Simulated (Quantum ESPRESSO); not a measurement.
# Collinear magnetic orders of GdSF with Quantum ESPRESSO

A self-consistent run ends on one state, which hangs on the start. Several orders of GdSF are started in Quantum ESPRESSO and their energies compared.

Program: Quantum ESPRESSO 7.5. Level of theory: PBE with U = 3.6 eV on Gd f (atomic projectors); plane waves with SSSP 1.3 efficiency PBE potentials, no spin-orbit coupling. Results are calculated unless marked as measured.

## Step 1: The starting structure

The structure is tetragonal, space group P4/nmm (No. 129). The conventional cell has a = 3.830 Å, b = 3.830 Å, c = 6.853 Å, α = 90.00°, β = 90.00°, γ = 90.00°. Gd has 4 F at 2.48 Å and 5 S at 2.84 to 2.85 Å nearest. Nearest to S lie 5 Gd at 2.84 to 2.85 Å. Nearest to F lie 4 Gd at 2.48 Å. Farther neighbours and most contacts between anions are not listed.

Structure file:

```cif
data_structure
_symmetry_space_group_name_H-M 'P4/nmm:1'
_symmetry_Int_Tables_number 129
_cell_length_a 3.8297
_cell_length_b 3.8297
_cell_length_c 6.8529
_cell_angle_alpha 90.000
_cell_angle_beta 90.000
_cell_angle_gamma 90.000
_cell_volume 100.51
loop_
_atom_site_label
_atom_site_type_symbol
_atom_site_symmetry_multiplicity
_atom_site_Wyckoff_symbol
_atom_site_fract_x
_atom_site_fract_y
_atom_site_fract_z
_atom_site_occupancy
Gd1 Gd 2 c 0.50000 0.00000 0.22950 1
S1 S 2 c 0.50000 0.00000 0.64500 1
F1 F 2 a 0.00000 0.00000 0.00000 1
```

The cell comes from the Crystallography Open Database.

## Step 2: Run 1, typed as ferro ++

The signs are those of the starting moments on the seeded atoms, the atoms that are given a moment.

pw.in reads:

```
&CONTROL
  calculation = 'scf'
  prefix = 'pwscf'
  outdir = './tmp'
  pseudo_dir = './pseudo'
  disk_io = 'nowf'
/
&SYSTEM
  ibrav = 0
  celldm(1) = 8
  nat = 6
  ntyp = 3
  ecutwfc = 50
  ecutrho = 400
  nbnd = 49
  occupations = 'smearing'
  smearing = 'fd'
  degauss = 0.00734986
  nspin = 2
  starting_magnetization(1) = 0.3889
  starting_magnetization(2) = 0
  starting_magnetization(3) = 0
/
&ELECTRONS
  conv_thr = 1.2d-08
  electron_maxstep = 150
  mixing_beta = 0.3
/
ATOMIC_SPECIES
Gd    157.2500 Gd.paw.z_18.atompaw.wentzcovitch.v1.2.upf
S      32.0600 s_pbe_v1.4.uspp.F.UPF
F      18.9984 f_pbe_v1.4.uspp.F.UPF
CELL_PARAMETERS alat
   0.9046355174349    0.0000000000000    0.0000000000000
   0.0000000000000    0.9046355174349    0.0000000000000
   0.0000000000000    0.0000000000000    1.6187630199310
ATOMIC_POSITIONS crystal
Gd      0.5000000000    0.0000000000    0.2295000000
Gd      0.0000000000    0.5000000000    0.7705000000
S       0.5000000000    0.0000000000    0.6450000000
S       0.0000000000    0.5000000000    0.3550000000
F       0.0000000000    0.0000000000    0.0000000000
F       0.5000000000    0.5000000000    0.0000000000
K_POINTS automatic
6 6 6 0 0 0
HUBBARD {atomic}
U Gd-4f 3.6000
```

The run is started by

```bash
$ OMP_NUM_THREADS=1 mpirun -n 2 pw.x -nk 2 -in pw.in > pw.out
```

Log:

```text
Program PWSCF v.7.5 starts

     file Gd.paw.z_18.atompaw.wentzcovitch.v1.2.upf: wavefunction(s)  6S 0P 5D 0D 4F 0F renormalized
     Message from routine setup:
     using ibrav=0 with symmetry is DISCOURAGED, use correct ibrav instead

     K-points division:     npool     =       2
     Subspace diagonalization in iterative solution of the eigenvalue problem:

     G-vector sticks info
     --------------------
     sticks:   dense  smooth     PW     G-vecs:    dense   smooth      PW
     Sum        1669     845    241                91559    32527    5303

     Using Slab Decomposition

     bravais-lattice index     =            0
     lattice parameter (alat)  =       8.0000  a.u.
     unit-cell volume          =     678.2667 (a.u.)^3
     number of atoms/cell      =            6
     number of atomic types    =            3
     number of electrons       =        62.00
     number of Kohn-Sham states=           49
     kinetic-energy cutoff     =      50.0000  Ry
     charge density cutoff     =     400.0000  Ry
     scf convergence threshold =      1.2E-08
     mixing beta               =       0.3000
     number of iterations used =            8  plain     mixing
     Exchange-correlation=  SLA  PW   PBX  PBC
                           (   1   4   3   4   0   0   0)
     Hubbard projectors: atomic
     Hubbard parameters of DFT+U (Dudarev formulation) in eV:
     U(Gd-4f) =  3.6000

     Internal variables: lda_plus_u =T, lda_plus_u_kind = 0

     Internal variables: orbital_resolved =F, hub_pot_fix =F, apply_U = F

     celldm(1)=   8.000000  celldm(2)=   0.000000  celldm(3)=   0.000000
     celldm(4)=   0.000000  celldm(5)=   0.000000  celldm(6)=   0.000000

     crystal axes: (cart. coord. in units of alat)
               a(1) = (   0.904636   0.000000   0.000000 )
               a(2) = (   0.000000   0.904636   0.000000 )
               a(3) = (   0.000000   0.000000   1.618763 )

     reciprocal axes: (cart. coord. in units 2 pi/alat)
               b(1) = (  1.105418  0.000000  0.000000 )
               b(2) = (  0.000000  1.105418  0.000000 )
               b(3) = (  0.000000  0.000000  0.617756 )

     PseudoPot. # 1 for Gd read from file:
     Gd.paw.z_18.atompaw.wentzcovitch.v1.2.upf
     Pseudo is Projector augmented-wave + core cor, Zval = 18.0
     Generated using ATOMPAW code
     Shape of augmentation charge: BESSEL
     Using radial grid of 1110 points,  8 beta functions with:
                l(1) =   0
                l(2) =   0
                l(3) =   1
                l(4) =   1
                l(5) =   2
                l(6) =   2
                l(7) =   3
                l(8) =   3
     Q(r) pseudized with 0 coefficients

     PseudoPot. # 2 for S  read from file:
     s_pbe_v1.4.uspp.F.UPF
     Pseudo is Ultrasoft + core correction, Zval =  6.0
     Generated by new atomic code, or converted to UPF format
     Using radial grid of  907 points,  6 beta functions with:
                l(1) =   0
                l(2) =   0
                l(3) =   1
                l(4) =   1
                l(5) =   2
                l(6) =   2
     Q(r) pseudized with  8 coefficients,  rinner =    1.300   1.300   1.300
                                                       1.300   1.300

     PseudoPot. # 3 for F  read from file:
     f_pbe_v1.4.uspp.F.UPF
     Pseudo is Ultrasoft, Zval =  7.0
     Generated by new atomic code, or converted to UPF format
     Using radial grid of  799 points,  4 beta functions with:
                l(1) =   0
                l(2) =   0
                l(3) =   1
                l(4) =   1
     Q(r) pseudized with  8 coefficients,  rinner =    0.950   0.950   0.950

     atomic species   valence    mass     pseudopotential
     Gd               18.00   157.25000     Gd( 1.00)
     S                 6.00    32.06000     S ( 1.00)
     F                 7.00    18.99840     F ( 1.00)

     Starting magnetic structure
     atomic species   magnetization
     Gd              0.389
     S               0.000
     F               0.000

     16 Sym. Ops., with inversion, found ( 8 have fractional translation)

   Cartesian axes

     site n.     atom                  positions (alat units)
         1        Gd     tau(   1) = (   0.4523178   0.0000000   0.3715061  )
         2        Gd     tau(   2) = (   0.0000000   0.4523178   1.2472569  )
         3        S      tau(   3) = (   0.4523178   0.0000000   1.0441021  )
         4        S      tau(   4) = (   0.0000000   0.4523178   0.5746609  )
         5        F      tau(   5) = (   0.0000000   0.0000000   0.0000000  )
         6        F      tau(   6) = (   0.4523178   0.4523178   0.0000000  )

     number of k points=    40  Fermi-Dirac smearing, width (Ry)=  0.0073
                       cart. coord. in units 2pi/alat
        k(    1) = (   0.0000000   0.0000000   0.0000000), wk =   0.0046296
        k(    2) = (   0.0000000   0.0000000   0.1029593), wk =   0.0092593
        k(    3) = (   0.0000000   0.0000000   0.2059185), wk =   0.0092593
        k(    4) = (   0.0000000   0.0000000  -0.3088778), wk =   0.0046296
        k(    5) = (   0.0000000   0.1842363   0.0000000), wk =   0.0185185
        [... 35 further k-points ...]

     Dense  grid:    91559 G-vectors     FFT dimensions: (  48,  48,  90)

     Smooth grid:    32527 G-vectors     FFT dimensions: (  36,  36,  60)

     Generating pointlists ...
     new r_m :   0.2414 (alat units)  1.9316 (a.u.) for type    1
     new r_m :   0.2769 (alat units)  2.2148 (a.u.) for type    2
     new r_m :   0.2414 (alat units)  1.9316 (a.u.) for type    3

     Initial potential from superposition of free atoms

     starting charge      61.9896, renormalised to      62.0000

     STARTING HUBBARD OCCUPATIONS:

     =================== HUBBARD OCCUPATIONS ===================
     ------------------------ ATOM    1 ------------------------
     Tr[ns(  1)] (up, down, total) =   7.00000  0.00000  7.00000
     Atomic magnetic moment for atom   1 =   7.00000
     [... lines left out ...]
     ------------------------ ATOM    2 ------------------------
     Tr[ns(  2)] (up, down, total) =   7.00000  0.00000  7.00000
     Atomic magnetic moment for atom   2 =   7.00000
     [... lines left out ...]
     Number of occupied Hubbard levels =   14.0000

     Atomic wfc used for Hubbard projectors are NOT orthogonalized

     Starting wfcs are   80 randomized atomic wfcs
     Checking if some PAW data can be deallocated...

     Self-consistent Calculation

     iteration #  1     ecut=    50.00 Ry     beta= 0.30
     Davidson diagonalization with overlap
     ethr =  1.00E-02,  avg # of iterations =  3.5

     =================== HUBBARD OCCUPATIONS ===================
     ------------------------ ATOM    1 ------------------------
     Tr[ns(  1)] (up, down, total) =   7.00917  0.05769  7.06686
     Atomic magnetic moment for atom   1 =   6.95149
     [... lines left out ...]
     ------------------------ ATOM    2 ------------------------
     Tr[ns(  2)] (up, down, total) =   7.00917  0.05769  7.06686
     Atomic magnetic moment for atom   2 =   6.95149
     [... lines left out ...]
     Number of occupied Hubbard levels =   14.1337

     total energy              =   -1514.05209540 Ry
     estimated scf accuracy    <       0.96915899 Ry

     total magnetization       =    14.00 Bohr mag/cell
     absolute magnetization    =    14.56 Bohr mag/cell

     iteration #  2     ecut=    50.00 Ry     beta= 0.30
     Davidson diagonalization with overlap
     ethr =  1.56E-03,  avg # of iterations =  2.0

     total energy              =   -1514.29879805 Ry
     estimated scf accuracy    <       0.27126445 Ry

     total magnetization       =    14.00 Bohr mag/cell
     absolute magnetization    =    14.55 Bohr mag/cell

     iteration #  3     ecut=    50.00 Ry     beta= 0.30
     Davidson diagonalization with overlap
     ethr =  4.38E-04,  avg # of iterations =  1.8

     total energy              =   -1514.39639106 Ry
     estimated scf accuracy    <       0.09898221 Ry

     total magnetization       =    14.00 Bohr mag/cell
     absolute magnetization    =    14.48 Bohr mag/cell

     [... further iterations left out ...]

     iteration #  8     ecut=    50.00 Ry     beta= 0.30
     Davidson diagonalization with overlap
     ethr =  2.65E-08,  avg # of iterations =  2.6

     total energy              =   -1514.40233239 Ry
     estimated scf accuracy    <       0.00000410 Ry

     total magnetization       =    14.00 Bohr mag/cell
     absolute magnetization    =    14.25 Bohr mag/cell

     iteration #  9     ecut=    50.00 Ry     beta= 0.30
     Davidson diagonalization with overlap
     ethr =  6.62E-09,  avg # of iterations =  2.0

     total energy              =   -1514.40233412 Ry
     estimated scf accuracy    <       0.00000041 Ry

     total magnetization       =    14.00 Bohr mag/cell
     absolute magnetization    =    14.25 Bohr mag/cell

     iteration # 10     ecut=    50.00 Ry     beta= 0.30
     Davidson diagonalization with overlap
     ethr =  6.54E-10,  avg # of iterations =  4.3

     total energy              =   -1514.40233454 Ry
     estimated scf accuracy    <       0.00000003 Ry

     total magnetization       =    14.00 Bohr mag/cell
     absolute magnetization    =    14.25 Bohr mag/cell

     iteration # 11     ecut=    50.00 Ry     beta= 0.30
     Davidson diagonalization with overlap
     ethr =  5.07E-11,  avg # of iterations =  2.8

     Magnetic moment per site  (integrated on atomic sphere of radius R)
     atom   1 (R=0.241)  charge= 14.3176  magn=  6.9096
     atom   2 (R=0.241)  charge= 14.3176  magn=  6.9096
     atom   3 (R=0.277)  charge=  5.3004  magn= -0.0466
     atom   4 (R=0.277)  charge=  5.3004  magn= -0.0466
     atom   5 (R=0.241)  charge=  7.2430  magn= -0.0055
     atom   6 (R=0.241)  charge=  7.2430  magn= -0.0055

     End of self-consistent calculation

     =================== HUBBARD OCCUPATIONS ===================
     ------------------------ ATOM    1 ------------------------
     Tr[ns(  1)] (up, down, total) =   7.01039  0.07134  7.08172
     Atomic magnetic moment for atom   1 =   6.93905
     [... lines left out ...]
     ------------------------ ATOM    2 ------------------------
     Tr[ns(  2)] (up, down, total) =   7.01039  0.07134  7.08172
     Atomic magnetic moment for atom   2 =   6.93905
     [... lines left out ...]
     Number of occupied Hubbard levels =   14.1634

     [... lines left out ...]
     the Fermi energy is    11.7973 ev

!    total energy              =   -1514.40233455 Ry
     estimated scf accuracy    <          3.4E-09 Ry
     smearing contrib. (-TS)   =      -0.00001563 Ry
     internal energy E=F+TS    =   -1514.40231892 Ry

     The total energy is F=E-TS. E is the sum of the following terms:
     one-electron contribution =    -248.70457713 Ry
     hartree contribution      =     168.06666416 Ry
     xc contribution           =     -83.23489494 Ry
     ewald contribution        =    -419.46029805 Ry
     Hubbard energy            =       0.01590583 Ry
     one-center paw contrib.   =    -931.08511879 Ry

     total magnetization       =    14.00 Bohr mag/cell
     absolute magnetization    =    14.25 Bohr mag/cell

     convergence has been achieved in  11 iterations

=------------------------------------------------------------------------------=
   JOB DONE.
=------------------------------------------------------------------------------=
```

The job ended after 2.8 min (2 MPI ranks of Intel Xeon at 2.60GHz (Ice Lake), shared host; peak memory 1.4 GiB).

Spin moment in the atom's sphere by atom:

| atom | spin moment in the atom's sphere (μB) |
| --- | --- |
| Gd1 | 6.91 |
| Gd2 | 6.91 |
| S3 | -0.05 |
| S4 | -0.05 |
| F5 | -0.01 |
| F6 | -0.01 |

Read from the output:

```
smearing term TS       : 2.13e-4 eV
magnetization          : 14 μB
absolute magnetization : 14.25 μB
final state            : ferromagnetic
```

(Continued in part 2 of 2.)

[Logs and program files are shortened in this print: banners, set-up blocks, solver, clock and traceback lines can be left out without a mark of their own.]

[Logs are printed without paths, hosts, clocks, repeated set-up lines and the standing remarks that a program may print on its own settings, such as how far it seeks lower states.]

[Hosts, paths, dates, database ids (printed as entryN), source tags and the programs' standing remarks are cut or masked in the printed files.]

[Where a cell is said to come from a database of computed structures, the database is the Materials Project.]
